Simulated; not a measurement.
# Bi_Si (−1) in a 54-atom cell of SiC (F-43m), part 2 of 2

One charge state (−1) of a substitutional impurity in SiC (F-43m), run in a cell of 54 host atoms with 1 Si taken out and 1 Bi put in.

Plane-wave PAW DFT, r2SCAN; relaxation and single points of a defect supercell at fixed charge in a uniform background.

So far: The structure; Relaxation, r2SCAN.

## 3. Levels and charges at this geometry

Level of this step: plane-wave PAW DFT, r2SCAN; single point of a charged defect supercell on the structure relaxed with r2SCAN; PAW set soft_1.

This run also reports how far each state near the gap is spread, and the spin density at the nuclei.

The input, qm1_M2.point/input.yaml:

```yaml
crystal:
  checkpoint: "../qm1_M2.relax.run"
  host: checkpoint
total_charge: -1
basis:
  ecutwfc: 500
  xc_grid: 2
hamiltonian:
  xc: r2scan
  pseudopotentials: { kind: paw, paw: { folder: soft_1 } }
kpoints:
  mp_grid: { grid: [2, 2, 2], shift: [0.5, 0.5, 0.5] }
magnetization:
  spin_polarized: true
  initial_magnetization: 2
  spin_locking: { lock_magnetization: hard }
scf:
  occupations: { method: fixed }
  max_iter: 100
output:
  forces: true
  eigenvalues: true
  charged_corrections:
    epsilon: 7.06
    static_epsilon: 10.43
    defect_position: [0.333333, 0.666667, 0.666667]
  eigenstates: { localisation: true }
  populations: true
  efg: {}
checkpoint:
  read: "../qm1_M2.relax.run"
  write: "../qm1_M2.point.run"
  compress: false
  write_wavefunctions: false
  write_every: 100000
```

Command:

```bash
$ dft run input.yaml --threads 4 --pin off --max-ram 7536MiB --backend cpu --events-out ev --progress --plain --runs-dir out
```

Numbers of over 12 decimals in the logs are rounded to 6 here.

The program printed:

```text
[...]
crystal.checkpoint: the structure is that of <dir>, a `relax` run, at its step 9: its result, under r2scan at a charge of -1 e; 54 atoms read, 0 with a starting moment; crystal.structure_sha256 for this input is
Bi: output.efg is read without spin–orbit coupling, which moves field gradients at and beside such atoms by some per cent and up to a factor of two; PAW files take it under magnetization.noncollinear and magnetization.spin_orbit
[...]
Crystal: 54 atoms, lattice volume = 558.142 Å³
Basis set: ecut = 500 eV, 14163 PW (Γ), exchange–correlation on 144×144×144 points (8 copies of the dense FFT grid, shifted against one another)
Bands: 169, of which v1, the nominal top of the filled ones, is band 114 counted from 1 (113 counted from 0)
Symmetry: 1 space group operations
[...]
k-points: 4 of 8 (time reversal used)
[...]
Stability of the state it starts from, as read at its close in the collinear treatment: not read, because the mixer in use, unlike msr1, does not test its closes by its own steps (another_mixer); its run was given moments
Starting moments: Σ|m| = 2 μB on 54 of 54 sites; this step starts from the density that it was given
[...]
SCF iter   1: F=—  HF=-35820.489912 eV  |F-HF|=—  |Δ(HF+E_count)|=         —  Δρ=4.89e-7 (↑4.89e-7 ↓4.45e-7)  dr2=3.71e-9  dr2_τ=1.32e-11  dr2_m=2.40e-11  M=2.000 μB ∫|m|=2.039 μB  β_m=1.20  ethr=5.14e-12  ⟨swp⟩=3.5  Hψ=3188  notcnv=0
[...]
SCF iter   2: F=-35820.489912 eV  HF=-35820.489912 eV  |F-HF|=1.24e-9  |Δ(HF+E_count)|=  9.97e-10  Δρ=3.85e-7 (↑3.85e-7 ↓3.58e-7)  dr2=2.52e-9  dr2_τ=7.89e-12  dr2_m=6.39e-12  M=2.000 μB ∫|m|=2.039 μB  ethr=1.63e-12  ⟨swp⟩=1.5  Hψ=1824  notcnv=0
SCF 1 converged in 2 iterations: F = -35820.489912 eV  dr2 = 2.52e-9
[...]
this state was not tested for a lower state beside it, because the mixer in use, unlike msr1, does not test its closes by its own steps (another_mixer; see scf.mixing.algorithm and scf.lower_state_search)
SCF converged after 2 iterations
Magnetization: 2.0000 μB (115.0000 up, 113.0000 down)
Absolute magnetization: 2.0432 μB (∫|ρ↑−ρ↓|, with the PAW one-centre terms)
[...]
Per-site moments (μB) at R_I (Å): [(0.00743483, 0.777673), (0.0052374, 0.776887), (0.007421, 0.776887), [... 51 left out ...]
Free energy (F): -35820.489912 eV
[...]
Internal energy: -35820.489912 eV  (E = F + TS)
E sigma→0 (E₀):  -35820.489912 eV
Fermi energy:    12.533238 (↑ 12.978633, ↓ 9.744541) eV
[...]
--- Forces (eV/Å), atoms counted from 1 ---
  atom   1  Si     0.00041260    -0.00002366     0.00037167
  atom   2  C     -0.00060652    -0.00008292     0.00002884
  [... 15 atoms left out ...]
  atom  18  C     -0.00042398     0.00026168     0.00108746
  [... 6 atoms left out ...]
  atom  25  Si     0.00082807     0.00058640     0.00023271
  [... 3 atoms left out ...]
  atom  29  Si    -0.00053791     0.00019930    -0.00004951
  atom  30  C      0.00015500    -0.00038370     0.00057749
  [... 2 atoms left out ...]
  atom  33  Si    -0.00067920    -0.00028990    -0.00050473
  atom  34  C      0.00080409     0.00043692    -0.00000429
  atom  35  Bi     0.00099355     0.00062792    -0.00049280
  atom  36  C     -0.00150028    -0.00154247    -0.00034148
  [... 10 atoms left out ...]
  atom  47  Si    -0.00033153     0.00086792     0.00104819
  [... 3 atoms left out ...]
  atom  51  Si    -0.00021508     0.00072579     0.00016399
  [... 3 atoms left out ...]
  max |Σ_I F_I| component: 3.86e-3 eV/Å
--- PAW observables at the nuclei: V_zz in 10²¹ V/m², potentials from the cell's mean, atoms counted from 1 ---
  [... 34 lines on atoms farther from the defect left out ...]
  atom  18  C  V_zz =    +2.372204   η = 0.0118   by run symmetry: allowed
            electrostatic potential = -419.087581 V   contact ρ = 866.663655 e/Å³   contact ρ_s (e/Å³): all electrons +0.387630, valence +0.395826
  [... 12 lines on atoms farther from the defect left out ...]
  atom  25  Si V_zz =    -1.017480   η = 0.0606   by run symmetry: allowed
[...]
atom  29  Si V_zz =    -1.049791   η = 0.0740   by run symmetry: allowed
[...]
atom  30  C  V_zz =    +2.372096   η = 0.0114   by run symmetry: allowed
[...]
atom  33  Si V_zz =    -1.047346   η = 0.0630   by run symmetry: allowed
[...]
atom  34  C  V_zz =    +2.374854   η = 0.0116   by run symmetry: allowed
[...]
atom  35  Bi V_zz =    -0.852434   η = 0.0972   by run symmetry: allowed
[...]
atom  36  C  V_zz =    +2.174239   η = 0.0009   by run symmetry: allowed
[...]
atom  47  Si V_zz =    -1.014818   η = 0.0389   by run symmetry: allowed
[...]
atom  51  Si V_zz =    -1.014143   η = 0.0434   by run symmetry: allowed
[...]
--- Charged-cell corrections in eV (Makov–Payne, q = -1.000 e, ε = 7.060 of the electrons, 10.430 with the ions) ---
[...]
E_corr1          = +0.357746  (monopole, q²α_M/2εL)
  F Makov-Payne    = n/a  (the rows are of the electrons' constant alone; dft place-levels tells what screens the charge)
[...]
--- Band table (eV; the first three rows and the last of 8) ---
[...]
[... further k-points left out ...]
--- Löwdin populations: 54 sites ---
  site symbol       q [e]    m [muB]
     0     Si      2.9728     0.0384
     1      C      4.9855     0.0149
  [... 15 atoms left out ...]
    17      C      4.9710     0.0545
  [... 6 atoms left out ...]
    24     Si      2.9695     0.0427
  [... 3 atoms left out ...]
    28     Si      2.9673     0.0424
    29      C      4.9710     0.0543
  [... 2 atoms left out ...]
    32     Si      2.9672     0.0423
    33      C      4.9707     0.0540
    34     Bi     13.6828     0.0740
    35      C      4.9829     0.1200
  [... 10 atoms left out ...]
    46     Si      2.9683     0.0398
  [... 3 atoms left out ...]
    50     Si      2.9695     0.0427
  [... 3 atoms left out ...]
  spilling = 0.010881 (of n_electrons = 228.000000)
```

Wall time 87 s (4 threads of Arm Neoverse N1, shared host); peak memory 2.8 GiB.

From eigenstates.tsv, first k-point; energies on the run's zero. The participation number counts the atoms that a state is spread over, of 54; bands count from 0.

| spin | band | energy (eV) | occupation | participation | largest share on | share |
| --- | --- | --- | --- | --- | --- | --- |
| down | 107 | 9.032 | 1.00 | 36.6 | C28 | 0.05 |
| down | 108 | 9.097 | 1.00 | 38.4 | C36 | 0.05 |
| down | 109 | 9.252 | 1.00 | 33.8 | C34 | 0.07 |
| down | 110 | 9.253 | 1.00 | 33.7 | C18 | 0.06 |
| down | 111 | 9.744 | 1.00 | 37.8 | C34 | 0.05 |
| down | 112 | 9.745 | 1.00 | 37.8 | C42 | 0.05 |
| down | 113 | 12.634 | 0.00 | 48.6 | Bi35 | 0.04 |
| down | 114 | 12.741 | 0.00 | 50.3 | Si9 | 0.03 |
| down | 115 | 12.744 | 0.00 | 50.3 | Si9 | 0.03 |
| down | 116 | 13.061 | 0.00 | 20.6 | Bi35 | 0.13 |
| down | 117 | 13.479 | 0.00 | 50.6 | Bi35 | 0.03 |
| up | 109 | 9.219 | 1.00 | 34.8 | C18 | 0.06 |
| up | 110 | 9.219 | 1.00 | 34.7 | C34 | 0.06 |
| up | 111 | 9.711 | 1.00 | 38.6 | C42 | 0.05 |
| up | 112 | 9.712 | 1.00 | 38.6 | C20 | 0.05 |
| up | 113 | 12.389 | 1.00 | 48.8 | Bi35 | 0.04 |
| up | 114 | 12.558 | 1.00 | 50.3 | Si15 | 0.03 |
| up | 115 | 12.597 | 0.00 | 50.3 | Si11 | 0.03 |
| up | 116 | 12.863 | 0.00 | 18.8 | Bi35 | 0.14 |
| up | 117 | 13.321 | 0.00 | 50.8 | Bi35 | 0.03 |
| up | 118 | 13.346 | 0.00 | 50.2 | Bi35 | 0.03 |
| up | 119 | 13.458 | 0.00 | 32.0 | C36 | 0.10 |

Under r2SCAN at the first k-point of a 2×2×2 shifted mesh, the highest filled state is spin up, spread over 50 of 54 atoms, and the lowest empty one, 0.04 eV above it, is spin up, spread over 50 of 54 atoms.

Löwdin populations of the atoms near the centre, and their excess over far atoms of the same element, which can also hold differences between inequivalent host sites (the log counts sites from 0):

| atom | distance from the centre (Å) | electrons | excess |
| --- | --- | --- | --- |
| Bi35 | 0.02 | 13.683 | - |
| C30 | 2.12 | 4.971 | -0.019 |
| C34 | 2.13 | 4.971 | -0.020 |
| C18 | 2.13 | 4.971 | -0.019 |
| C36 | 2.17 | 4.983 | -0.007 |
| Si47 | 3.12 | 2.968 | -0.002 |
| Si25 | 3.12 | 2.969 | 0.000 |
| Si29 | 3.13 | 2.967 | -0.003 |

The largest moments in the atoms' spheres: C36 0.07, C18 0.03, C30 0.03, C34 0.03, Bi35 0.03, Si15 0.01 μB.

Isotropic hyperfine couplings from the contact spin densities (Fermi contact term with core polarisation, no dipolar part), the largest:

| atom | isotope | distance from the centre (Å) | contact spin density (e/Å³) | A (MHz) |
| --- | --- | --- | --- | --- |
| Bi35 | 209Bi | 0.02 | 44.3 | 2399.3 |
| C36 | 13C | 2.17 | 0.715 | 59.6 |
| C18 | 13C | 2.13 | 0.388 | 32.3 |
| C30 | 13C | 2.12 | 0.385 | 32.1 |
| C34 | 13C | 2.13 | 0.382 | 31.8 |
| C10 | 13C | 5.65 | 0.263 | 21.9 |
| C38 | 13C | 5.65 | 0.243 | 20.3 |
| C48 | 13C | 3.60 | 0.231 | 19.2 |
| C14 | 13C | 3.61 | 0.230 | 19.2 |
| C22 | 13C | 3.61 | 0.230 | 19.1 |

From the caveats of place-levels on the r2SCAN run of this state at a 2×2×2 shifted mesh, each cut to its opening words:

- charge −1 (2 μB): it parts from the run at its places by a charge that spreads by about 2.1 Å along one vector (1.3 Å or more is wide), by its potential at epsilon 7.06, taken [...]
- charge −1 (2 μB): its alignment with the host at atomic sites is doubtful: the mean over the far sites moves by +0.0951 eV from their farther parts to their nearer, more than [...]
- charge −1 (2 μB): its moments are held at its close (magnetization.spin_locking), by a field of 0.445 eV a Bohr magneton, and its energy and levels are of the state that this [...]
- charge −1 (2 μB): filled levels lie above empty ones at the fixed electron count
- charge −1 (2 μB): flagged: stability check not made

## 4. Results

| Quantity | Value |
| --- | --- |
| charge | −1 |
| total moment | 2.00 μB, locked in the input |
| energy over the lowest state of this charge, uncorrected | 0.78 eV |
| energy gained in the first finished relaxation of this state as set up | 5.44 eV, from the randomly displaced start |
| largest displacement from the ideal sites | 0.28 Å |
| neighbours of Bi35 | C 2.14, C 2.14, C 2.14, C 2.15, Si 3.12, Si 3.12, Si 3.12, Si 3.13, Si 3.13, Si 3.13, Si 3.13, Si 3.13, Si 3.13, Si 3.15 Å |
| move of Bi35 off its site | 0.02 Å |
| highest filled state at the first k-point | spin up, spread over 50 of 54 atoms |
| lowest empty state at the first k-point | 0.04 eV above it, spin up, spread over 50 of 54 atoms |

**Reading.** At charge −1 the cell relaxes by 5.44 eV from its start (a figure that depends in part on that start) in its first finished relaxation; after the last one (r2SCAN) atoms stand up to 0.28 Å from the ideal sites; at the first k-point the highest filled state is spread over 50 of 54 atoms and the lowest empty one lies 0.04 eV above it. place-levels (r2SCAN) holds charge −1 at 0 μB (lowest) and 2 μB (0.79 eV over the lowest), and puts (0/−1) at 1.75 eV (with band filling) (no change of the lowest state) above the valence top, with a gap of 1.71 eV. Another run of this charge, with another spin or start, lies 0.78 eV lower under r2SCAN at a 2×2×2 shifted mesh, so this is not the ground state. The energy fell by 5.438 eV from the randomly displaced start; against the sites as typed, C36 ends farthest off, by 0.28 Å, once the mean shift is taken out. Under r2SCAN the spin or a carrier reads as spread out; as far as it is, those hyperfine couplings shrink as the cell grows and aren't those of a centre alone. Keep in mind: r2SCAN makes the gap too small and tends to spread out bound carriers; spin–orbit coupling, which can matter with heavy atoms, is left out.

[Logs are printed without paths, hosts, clocks, repeated set-up lines and the standing remarks that a program may print on its own settings, such as how far it seeks lower states.]

[Hosts, paths, dates, database ids (printed as entryN), source tags and the programs' standing remarks are cut or masked in the printed files.]

[A defect's name tells the site on which it was built; relaxed atoms can leave that site.]

[For some hosts the program warned that the k-mesh of the response run may be too coarse for force constants and the static dielectric constant; such warnings are not shown here.]
